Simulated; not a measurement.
# Nickel: which magnetic order is lowest

Aim: find out whether Nickel carries moments, and which collinear order costs least.

Main program and level: unnamed code; LDA; plane-wave spin-polarised DFT, collinear, default PAW files, self-consistent single point.

### 1. The structure

It takes space group Fm-3m (No. 225, cubic). Conventional cell: a = 3.524 Å, b = 3.524 Å, c = 3.524 Å, α = 90.00°, β = 90.00°, γ = 90.00°. Nearest to Ni lie 12 Ni at 2.49 Å.

As a file:

```cif
data_structure
_symmetry_space_group_name_H-M 'Fm-3m'
_symmetry_Int_Tables_number 225
_cell_length_a 3.5239
_cell_length_b 3.5239
_cell_length_c 3.5239
_cell_angle_alpha 90.000
_cell_angle_beta 90.000
_cell_angle_gamma 90.000
_cell_volume 43.76
loop_
_atom_site_label
_atom_site_type_symbol
_atom_site_symmetry_multiplicity
_atom_site_Wyckoff_symbol
_atom_site_fract_x
_atom_site_fract_y
_atom_site_fract_z
_atom_site_occupancy
Ni1 Ni 4 a 0.00000 0.00000 0.00000 1
```

### 2. Order 1, typed as ferro +

The first start has every moment pointing the same way.

File input.yaml:

```yaml
crystal:
  lattice:
    - [0.0, 1.761935, 1.761935]
    - [1.761935, 0.0, 1.761935]
    - [1.761935, 1.761935, 0.0]
  atoms:
    - { symbol: Ni, position: [0.0, 0.0, 0.0], spin: 1.0 }
magnetization:
  spin_polarized: true
kpoints:
  mp_grid: { grid: [22, 22, 22] }
hamiltonian:
  xc: lda
scf:
  occupations: { method: fermi_dirac, width: 0.1 }
  lower_state_search: "off"
checkpoint:
  write: ground.run
  compress: false
  write_wavefunctions: false
  write_every: 100000
output:
  write_density: true
  write_potential: true
  elf: true
  volumetric_format: npy
```

Run with:

```bash
$ dft run input.yaml --threads 2 --pin off --max-ram 5120MiB --backend cpu --events-out ev --progress --plain --runs-dir out
```

Numbers of over 12 decimals in the logs are rounded to 6 here.

What it wrote:

```text
Engine: dft, aarch64-unknown-linux-gnu
Pseudopotentials: kind: paw
Pseudopotential: Ni, paw, valence charge 18, recommended cutoff 420 eV (normal), Ni.paw
Functional definition: SPW92
  exchange = slater_x
  correlation = pw_c
Crystal: 1 atoms, lattice volume = 10.940 Å³
Basis set: ecut = 420 eV, 181 PW (Γ)
Bands: 14, of which v1, the nominal top of the filled ones, is band 9 counted from 1 (8 counted from 0)
Symmetry: 48 space group operations
Space group: Fm-3m (ITA 225), of the structure as read, at distance tolerance 2.2e-5 Å
Magnetic group: BNS 225.116 (UNI 1618), of the structure as read, at distance tolerance 2.2e-5 Å
k-points: 328 of 10648
Non-local potential: Ni, projectors of the file, l = 0: 3, l = 1: 2, l = 2: 3, l = 3: 1
PAW form: soft (Blöchl's): semilocal exchange-correlation on the pseudo side does not see the compensation charge
PAW frozen core: Ni, regenerated for the run's functional, and the local potential with it (the file was generated under x = pbe(κ = 0.804, μ = 0.219515), c = pbe(β = 0.066725))
PAW one-centre angular grid: Ni, 590 points (default); XC on 64 Gauss nodes
Initial density: superposition of atomic densities (chi_scale 0.1, normalization cell)
Starting moments: Σ|m| = 1 μB on 1 of 1 site
Initial wavefunctions: pseudopotential atomic-orbital guess
Functional: x = slater, c = lda
iter 1 solved again at ethr=3.01e-5 eV; its pass at ethr=3.10e-3 eV (dr2=5.43e-3 eV) is discarded
SCF iter   1: F=—  HF=-5773.321042 eV  |F-HF|=—  |Δ(HF+E_count)|=         —  Δρ=2.82e-2 (↑2.25e-2 ↓2.82e-2)  dr2=5.22e-3  dr2_m=5.81e-2  M=0.689 μB ∫|m|=0.728 μB  β_m=0.30  ethr=3.01e-5  ⟨swp⟩=1.0  Hψ=63206  notcnv=0
preconditioner: auto → none  [metal: Δε(μ)=0.007 eV  Ē_g=16.642 eV  σ=0.100 eV  W_gap=0.02  n_scr=0 (ndim 8)  ℏωp=35.5 eV  f_vac=0.000  D(μ)=1.69/eV (n_scr^D=26)]
SCF iter   2: F=—  HF=-5773.333998 eV  |F-HF|=—  |Δ(HF+E_count)|=   1.30e-2  Δρ=2.42e-2 (↑1.57e-2 ↓2.42e-2)  dr2=6.91e-3  dr2_m=3.66e-2  M=0.669 μB ∫|m|=0.716 μB  β_m=0.30  ethr=2.90e-5  ⟨swp⟩=1.8  Hψ=13642  notcnv=0
SCF iter   3: F=—  HF=-5773.341465 eV  |F-HF|=—  |Δ(HF+E_count)|=   7.47e-3  Δρ=1.84e-2 (↑1.24e-2 ↓1.84e-2)  dr2=3.49e-3  dr2_m=2.17e-2  M=0.657 μB ∫|m|=0.709 μB  β_m=0.30  ethr=2.90e-5  ⟨swp⟩=1.0  Hψ=9184  notcnv=0
SCF iter   4: F=—  HF=-5773.346685 eV  |F-HF|=—  |Δ(HF+E_count)|=   5.22e-3  Δρ=1.20e-2 (↑1.12e-2 ↓1.20e-2)  dr2=6.88e-5  dr2_m=1.34e-2  M=0.646 μB ∫|m|=0.702 μB  β_m=0.30  ethr=1.94e-5  ⟨swp⟩=2.0  Hψ=17115  notcnv=0
SCF iter   5: F=—  HF=-5773.348822 eV  |F-HF|=—  |Δ(HF+E_count)|=   2.14e-3  Δρ=9.91e-3 (↑8.36e-3 ↓9.91e-3)  dr2=2.01e-4  dr2_m=8.35e-3  M=0.638 μB ∫|m|=0.697 μB  β_m=0.30  ethr=3.82e-7  ⟨swp⟩=2.2  Hψ=13972  notcnv=0
SCF iter   6: F=—  HF=-5773.350044 eV  |F-HF|=—  |Δ(HF+E_count)|=   1.22e-3  Δρ=7.33e-3 (↑7.00e-3 ↓7.33e-3)  dr2=8.20e-6  dr2_m=5.15e-3  M=0.632 μB ∫|m|=0.693 μB  β_m=0.30  ethr=3.82e-7  ⟨swp⟩=2.4  Hψ=12579  notcnv=0
SCF iter   7: F=—  HF=-5773.350720 eV  |F-HF|=—  |Δ(HF+E_count)|=   6.76e-4  Δρ=5.88e-3 (↑5.53e-3 ↓5.88e-3)  dr2=9.52e-6  dr2_m=3.26e-3  M=0.627 μB ∫|m|=0.689 μB  β_m=0.30  ethr=4.56e-8  ⟨swp⟩=2.4  Hψ=15302  notcnv=0
SCF iter   8: F=—  HF=-5773.351106 eV  |F-HF|=—  |Δ(HF+E_count)|=   3.86e-4  Δρ=4.77e-3 (↑4.37e-3 ↓4.77e-3)  dr2=1.22e-5  dr2_m=2.09e-3  M=0.623 μB ∫|m|=0.686 μB  β_m=0.30  ethr=4.56e-8  ⟨swp⟩=2.0  Hψ=12511  notcnv=0
Mixer restart at iter 8: flushing history
spin-set hold released at iteration 8 (site moments contracting): the magnetisation degrees of freedom join the quasi-Newton model from the next iteration; the mixer history was flushed
SCF iter   9: F=—  HF=-5773.351328 eV  |F-HF|=—  |Δ(HF+E_count)|=   2.22e-4  Δρ=3.71e-3 (↑3.61e-3 ↓3.71e-3)  dr2=1.04e-6  dr2_m=1.34e-3  M=0.620 μB ∫|m|=0.683 μB  β_m=0.56  ethr=4.56e-8  ⟨swp⟩=1.8  Hψ=11601  notcnv=0
SCF iter  10: F=—  HF=-5773.351705 eV  |F-HF|=—  |Δ(HF+E_count)|=   3.77e-4  Δρ=1.94e-3 (↑2.58e-4 ↓1.94e-3)  dr2=2.51e-4  dr2_m=8.65e-5  M=0.608 μB ∫|m|=0.672 μB  β_m=0.49  ethr=5.75e-9  ⟨swp⟩=2.6  Hψ=17971  notcnv=0
SCF iter  11: F=—  HF=-5773.351658 eV  |F-HF|=—  |Δ(HF+E_count)|=   4.79e-5  Δρ=4.61e-4 (↑4.61e-4 ↓1.58e-4)  dr2=8.12e-6  dr2_m=8.31e-6  M=0.606 μB ∫|m|=0.671 μB  β_m=0.69  ethr=5.75e-9  ⟨swp⟩=3.4  Hψ=20020  notcnv=0
SCF iter  12: F=—  HF=-5773.351664 eV  |F-HF|=—  |Δ(HF+E_count)|=   6.25e-6  Δρ=1.44e-4 (↑1.44e-4 ↓1.13e-4)  dr2=1.04e-7  dr2_m=1.63e-6  M=0.606 μB ∫|m|=0.670 μB  β_m=0.85  ethr=5.75e-9  ⟨swp⟩=2.4  Hψ=15010  notcnv=0
iter 13 did not close the SCF: its close was put off for a magnetic moment that had not settled (scf_convergence_deferred on its scf_iter line)
SCF iter  13: F=-5773.351666 eV  HF=-5773.351666 eV  |F-HF|=2.19e-8  |Δ(HF+E_count)|=   1.78e-6  Δρ=1.92e-5 (↑1.63e-5 ↓1.92e-5)  dr2=5.79e-10  dr2_m=3.08e-8  M=0.606 μB ∫|m|=0.669 μB  β_m=0.92  ethr=5.56e-10  ⟨swp⟩=3.8  Hψ=31668  notcnv=0
SCF iter  14: F=-5773.351666 eV  HF=-5773.351666 eV  |F-HF|=9.09e-12  |Δ(HF+E_count)|=   2.96e-8  Δρ=9.34e-7 (↑4.15e-7 ↓9.34e-7)  dr2=1.10e-11  dr2_m=4.50e-11  M=0.606 μB ∫|m|=0.669 μB  ethr=3.22e-12  ⟨swp⟩=1.0  Hψ=27274  notcnv=0
SCF 1 converged in 14 iterations: F = -5773.351666 eV  dr2 = 1.10e-11
  greatest PAW one-centre occupation: 1.002 electrons in one spin orbital (limit 2), on the Ni atom at site 0 (counted from 0), in its partial waves of l = 1
SCF converged after 14 iterations
Magnetization: 0.6056 μB (9.3028 up, 8.6972 down)
Absolute magnetization: 0.6695 μB (∫|ρ↑−ρ↓|, with the PAW one-centre terms)
Spin contamination: 0.0044 ħ² per cell (⟨S²⟩ above its minimum at these occupations)
Per-site moments (μB) at R_I (Å): [(0.633415, 1.027848)]
Free energy (F): -5773.351666 eV
Harris-Foulkes:  -5773.351666 eV  (|F-HF|=9.09e-12)
Internal energy: -5773.294615 eV  (E = F + TS)
E sigma→0 (E₀):  -5773.323140 eV
Entropy (-TS):   -0.057051 eV (-57.051 meV/atom)
Fermi energy:    17.572699 eV
--- Per-component energies (eV) ---
  E_band       = -290.177230
  E_kinetic    = 282.667598
  E_local      = -3447.977372  (includes V_loc(G=0)·N_el)
  E_nonlocal   = 638.438931
  E_hartree    = 1435.523922
  E_xc         = -84.466934
  E_vxc        = -109.341253  (∫ρ·V_xc dr)
  E_paw        = -1562.813943  (= ΣΔE_a)
  E_vpaw       = -525.013250  (= ΣTr[D̂ρ^β])
  E_aug_tail   = 0.000507  (compensation charges beyond the density's cutoff)
  E_ewald      = -3035.101444
  E_core_change = 0.434120  (= ΣΔE_core)
  E_smearing   = -0.057051  (= −TS)
  E_closure    = 0.000000  (closes the sum)
  Σ components = -5773.351666   (vs F -5773.351666, Δ=0.00e0)
--- Band table (eV; the first three rows and the last of 656) ---
  k-point 0 ↑: bands = [... 5 lower, 15.2104, 15.2104, 15.2104, 16.3552, 16.3552, 41.1118, 44.9085, 44.9085, ... 1 higher]
  k-point 1 ↑: bands = [... 5 lower, 15.1890, 15.2289, 15.2289, 16.3471, 16.3471, 40.8685, 43.6900, 44.6717, ... 1 higher]
  k-point 2 ↑: bands = [... 5 lower, 15.1289, 15.2800, 15.2800, 16.3276, 16.3276, 39.6972, 42.4847, 44.1846, ... 1 higher]
  k-point 327 ↓: bands = [... 5 lower, 14.8853, 15.3038, 16.8904, 17.9355, 24.7831, 26.1320, 27.7006, 28.6916, ... 1 higher]
```

Wall time 4.6 s (2 threads of Arm Neoverse V2, shared host); peak memory 0.33 GiB; 8.7 s of CPU time.

Site moment by atom:

```tsv
atom	site moment (μB)
Ni1	0.633
```

The run ends ferromagnetic, with moments up to 0.633 μB.

Spin density in the ac plane of the conventional cell at fractional y = 0.000, with atoms of Ni within 0.2 Å of it.

Ten even steps from '0' (0.0 e/Å³) to '9' (2.3 e/Å³), each cell a mean:
```
63000000000014
11000000000001
00000000000000
00000000000000
00000000000000
00000135200000
00000169500000
00000146300000
00000011100000
00000000000000
00000000000000
00000000000000
52000000000013
95000000000016
```
Columns run along a (3.5 Å), rows up along c (3.5 Å), edges of the conventional cell, whose origin can differ from the input's. Atoms in or near the plane, at fractional coordinates: Ni at (0.00, 0.00), Ni at (0.50, 0.50).

Valence density in the ac plane of the conventional cell at fractional y = 0.000, with atoms of Ni within 0.2 Å of it. It is the smooth field of the valence electrons, not physical close to the nuclei.

Ten steps, logarithmic in the rise over the least value, from '_' (0 e/Å³) to '@' (51 e/Å³), each cell a mean:
```
@@##==::______________::**%%
**++--..______________..==**
--::..__________________..::
..________..::::....________
________..--==++==::..______
________::++##%%##==..______
______..--**@@@@%%++::______
________::**%%@@##==::______
________..==****++--..______
__________..::--::..________
::....________..________..::
++==::..______________..--==
%%##==..______________::++##
@@%%++::____________..--**@@
```
Columns run along a (3.5 Å), rows up along c (3.5 Å), edges of the conventional cell, whose origin can differ from the input's. Atoms in or near the plane, at fractional coordinates: Ni at (0.00, 0.00), Ni at (0.50, 0.50).

ELF in the ac plane of the conventional cell at fractional y = 0.000, with atoms of Ni within 0.2 Å of it. It is the smooth field of the valence electrons, not physical close to the nuclei.

Ten even steps from '0' (0.18) to '9' (0.66), each cell a mean:
```
85200011100137
43100100000023
10001000000001
00000000000000
00100123200000
11000356520001
11001489630001
11001378520001
00000234310010
00000011000100
00000000000000
32000000010012
65200011100035
96300011100148
```
Columns run along a (3.5 Å), rows up along c (3.5 Å), edges of the conventional cell, whose origin can differ from the input's. Atoms in or near the plane, at fractional coordinates: Ni at (0.00, 0.00), Ni at (0.50, 0.50).

### 3. Run 2 (antiferro q=(0,1/2,1/2) +−)

Wavevectors q are in fractions of the reciprocal vectors of the first cell as typed.

Opposed moments come next; the k mesh has the same density, so that energies compare.

The cell is doubled to 2 atoms to hold this order.

input.yaml, the sections that differ from step 2:

```yaml
crystal:
  lattice:
    - [0.0, 1.761935, 1.761935]
    - [3.52387, 0.0, 3.52387]
    - [3.52387, 1.761935, 1.761935]
  atoms:
    - { symbol: Ni, position: [0.0, 0.0, 0.0], spin: 1.0 }
    - { symbol: Ni, position: [0.0, 0.5, 0.0], spin: -1.0 }
kpoints:
  mp_grid: { grid: [22, 11, 22] }
# magnetization, hamiltonian, scf, checkpoint: as in step 2
# output: removed
```

What it wrote:

```text
basis.fft_grid_basis auto: the FFT boxes are laid along the combinations [[1, 0, 0], [0, 1, -1], [-1, 0, 1]] of the cell's own vectors, 2.492, 2.492 and 3.524 Å long. The dense box has 18×18×24 points. Along the cell's own vectors, as sized, it would have 18×36×30, 2.50 times as many. basis.fft_grid_basis: typed keeps the cell's own vectors: state it where this run's energies or levels are differenced outside the engine with another run's, or held beside a run that keeps those vectors.
[...]
Crystal: 2 atoms, lattice volume = 21.879 Å³
Basis set: ecut = 420 eV, 403 PW (Γ), FFT grids on a1, a2−a3, −a1+a3
Bands: 23, of which v1, the nominal top of the filled ones, is band 18 counted from 1 (17 counted from 0)
Symmetry: 16 space group operations
[...]
k-points: 468 of 5324
[...]
Starting moments: Σ|m| = 2 μB on 2 of 2 sites
Starting magnetic order: antiferromagnet; a translation exchanges its spin sublattices: spin-degenerate at every k-point
[...]
SCF iter  19: F=-11546.652174 eV  HF=-11546.652174 eV  |F-HF|=3.64e-12  |Δ(HF+E_count)|=  2.33e-10  Δρ=4.69e-7 (↑4.69e-7 ↓4.69e-7)  dr2=2.61e-11  dr2_m=3.30e-11  M=0.000 μB ∫|m|=0.000 μB  ethr=1.00e-12  ⟨swp⟩=1.5  Hψ=27327  notcnv=0
WARN: the starting moments were not kept: the SCF closed with an absolute magnetisation of 8.3e-6 μB, where they sum to 2 μB in size (2 sites). That is at most 0.1 of that sum. Measured as dr2_m measures the in/out step, that magnetisation stands 8.8e-11 eV from none, at or under the dr2_threshold of 1.0e-7 eV: it is no larger than a step whose dr2_m would equal this threshold. The system may hold no moment; this SCF [...]
SCF 1 converged in 19 iterations: F = -11546.652174 eV  dr2 = 2.61e-11
[...]
SCF converged after 19 iterations
Magnetization: 0.0000 μB (18.0000 up, 18.0000 down)
Absolute magnetization: 0.0000 μB (∫|ρ↑−ρ↓|, with the PAW one-centre terms)
[...]
Per-site moments (μB) at R_I (Å): [(-4.035787460632595e-6, 1.027848), (4.035787460632595e-6, 1.027848)]
Free energy (F): -11546.652174 eV
[...]
Internal energy: -11546.474737 eV  (E = F + TS)
E sigma→0 (E₀):  -11546.563456 eV
Entropy (-TS):   -0.177437 eV (-88.718 meV/atom)
Fermi energy:    17.438973 eV
[...]
```

Wall time 11 s (2 threads); peak memory 0.51 GiB; 21 s of CPU time.

The site moment vanishes on all atoms.

The run ends non-magnetic by the rule used here (no moment over 0.15 μB; the largest is 0.000), 25.6 meV an atom above the first run in free energy.

### 4. Order 3, typed as antiferro q=(0,0,1/2) +−

The density is converged from the given moments; the state reached depends on that start.

This order needs a doubled cell of 2 atoms.

This run holds the same structure in another cell (b 4.984 → 2.492 Å, c 4.316 → 4.984 Å, α 30.0 → 60.0°, β 54.7 → 60.0°).

input.yaml, the sections that differ from step 3:

```yaml
crystal:
  lattice:
    - [0.0, 1.761935, 1.761935]
    - [1.761935, 0.0, 1.761935]
    - [3.52387, 3.52387, 0.0]
  atoms:
    - { symbol: Ni, position: [0.0, 0.0, 0.0], spin: 1.0 }
    - { symbol: Ni, position: [0.0, 0.0, 0.5], spin: -1.0 }
kpoints:
  mp_grid: { grid: [22, 22, 11] }
# magnetization, hamiltonian, scf, checkpoint: as in step 3
```

What it wrote:

```text
[...]
Crystal: 2 atoms, lattice volume = 21.879 Å³
Basis set: ecut = 420 eV, 391 PW (Γ)
Bands: 23, of which v1, the nominal top of the filled ones, is band 18 counted from 1 (17 counted from 0)
Symmetry: 12 space group operations
[...]
k-points: 512 of 5324
[...]
Starting moments: Σ|m| = 2 μB on 2 of 2 sites
[...]
SCF iter  21: F=-11546.652174 eV  HF=-11546.652174 eV  |F-HF|=2.36e-11  |Δ(HF+E_count)|=  2.44e-10  Δρ=4.40e-7 (↑4.40e-7 ↓4.40e-7)  dr2=2.53e-11  dr2_m=1.43e-11  M=0.000 μB ∫|m|=0.000 μB  ethr=3.78e-12  ⟨swp⟩=1.9  Hψ=31596  notcnv=0
[...]
SCF 1 converged in 21 iterations: F = -11546.652174 eV  dr2 = 2.53e-11
[...]
SCF converged after 21 iterations
Magnetization: 0.0000 μB (18.0000 up, 18.0000 down)
Absolute magnetization: 0.0000 μB (∫|ρ↑−ρ↓|, with the PAW one-centre terms)
[...]
Per-site moments (μB) at R_I (Å): [(1.0206177343250769e-5, 1.027848), (-1.0206177343250769e-5, 1.027848)]
Free energy (F): -11546.652174 eV
[...]
Internal energy: -11546.474737 eV  (E = F + TS)
E sigma→0 (E₀):  -11546.563456 eV
Entropy (-TS):   -0.177437 eV (-88.719 meV/atom)
Fermi energy:    17.438968 eV
[...]
```

The job ended after 13 s (2 threads; peak memory 0.54 GiB).

The site moment vanishes on all atoms.

The run ends non-magnetic by the rule used here (no moment over 0.15 μB; the largest is 0.000), 25.6 meV an atom above the first run in free energy.

### 5. Energies of the orders

Lowest of the starts tried; no proof of the ground state; «order kept» is no where a typed moment turned over or fell under 0.15 μB. Ranking, by row:

```tsv
typed order	final state	order kept	energy over the lowest (meV an atom)	energy (meV a magnetic atom)	largest moment (μB)	net moment (μB a cell)	atoms
ferro +	ferromagnetic	yes	0	0	0.633	0.606	1
antiferro q=(0,0,1/2) +-	non-magnetic	no	25.58	25.58	0	0	2
antiferro q=(0,1/2,1/2) +-	non-magnetic	no	25.58	25.58	0	0	2
```

### 6. Summary of results

| Property | Result |
| --- | --- |
| lowest state found | ferromagnetic (typed ferro +) |
| largest site moment in that state | 0.633 μB |
| net moment a cell in that state | 0.61 μB |
| next state | non-magnetic, 25.6 meV a magnetic atom higher |

In words: Of the runs that finished, the ferromagnetic state from the start «ferro +» lies lowest, with moments up to 0.633 μB, 26 meV a magnetic atom below the next, a non-magnetic state. That difference is the free energy gained by forming the moments at this smearing; at zero width it is larger. 2 of 3 starts lost or turned typed moments, so their energies belong to the state reached, not the one typed. These are free energies at a smearing of 0.1 eV; extrapolated to zero width the step to the next state is 41.4 meV a magnetic atom.

What this leaves open: Only free energies at a smearing of 0.1 eV are compared; with states at the Fermi level the differences shift at zero width. Only 2 distinct end states were reached, which is no proof of the ground state: further patterns and wavevectors are not in the ranking. The cell is a database entry; whether it is the phase that this substance takes at low temperature was not checked, so the results belong to this structure alone. The program's own search for lower states was off in the run that this rests on.

[Logs and program files are shortened in this print: banners, set-up blocks, solver, clock and traceback lines can be left out without a mark of their own.]

[Logs are printed without paths, hosts, clocks, repeated set-up lines and the standing remarks that a program may print on its own settings, such as how far it seeks lower states.]

[Hosts, paths, dates, database ids (printed as entryN), source tags and the programs' standing remarks are cut or masked in the printed files.]

[Where a cell is said to come from a database of computed structures, the database is the Materials Project.]
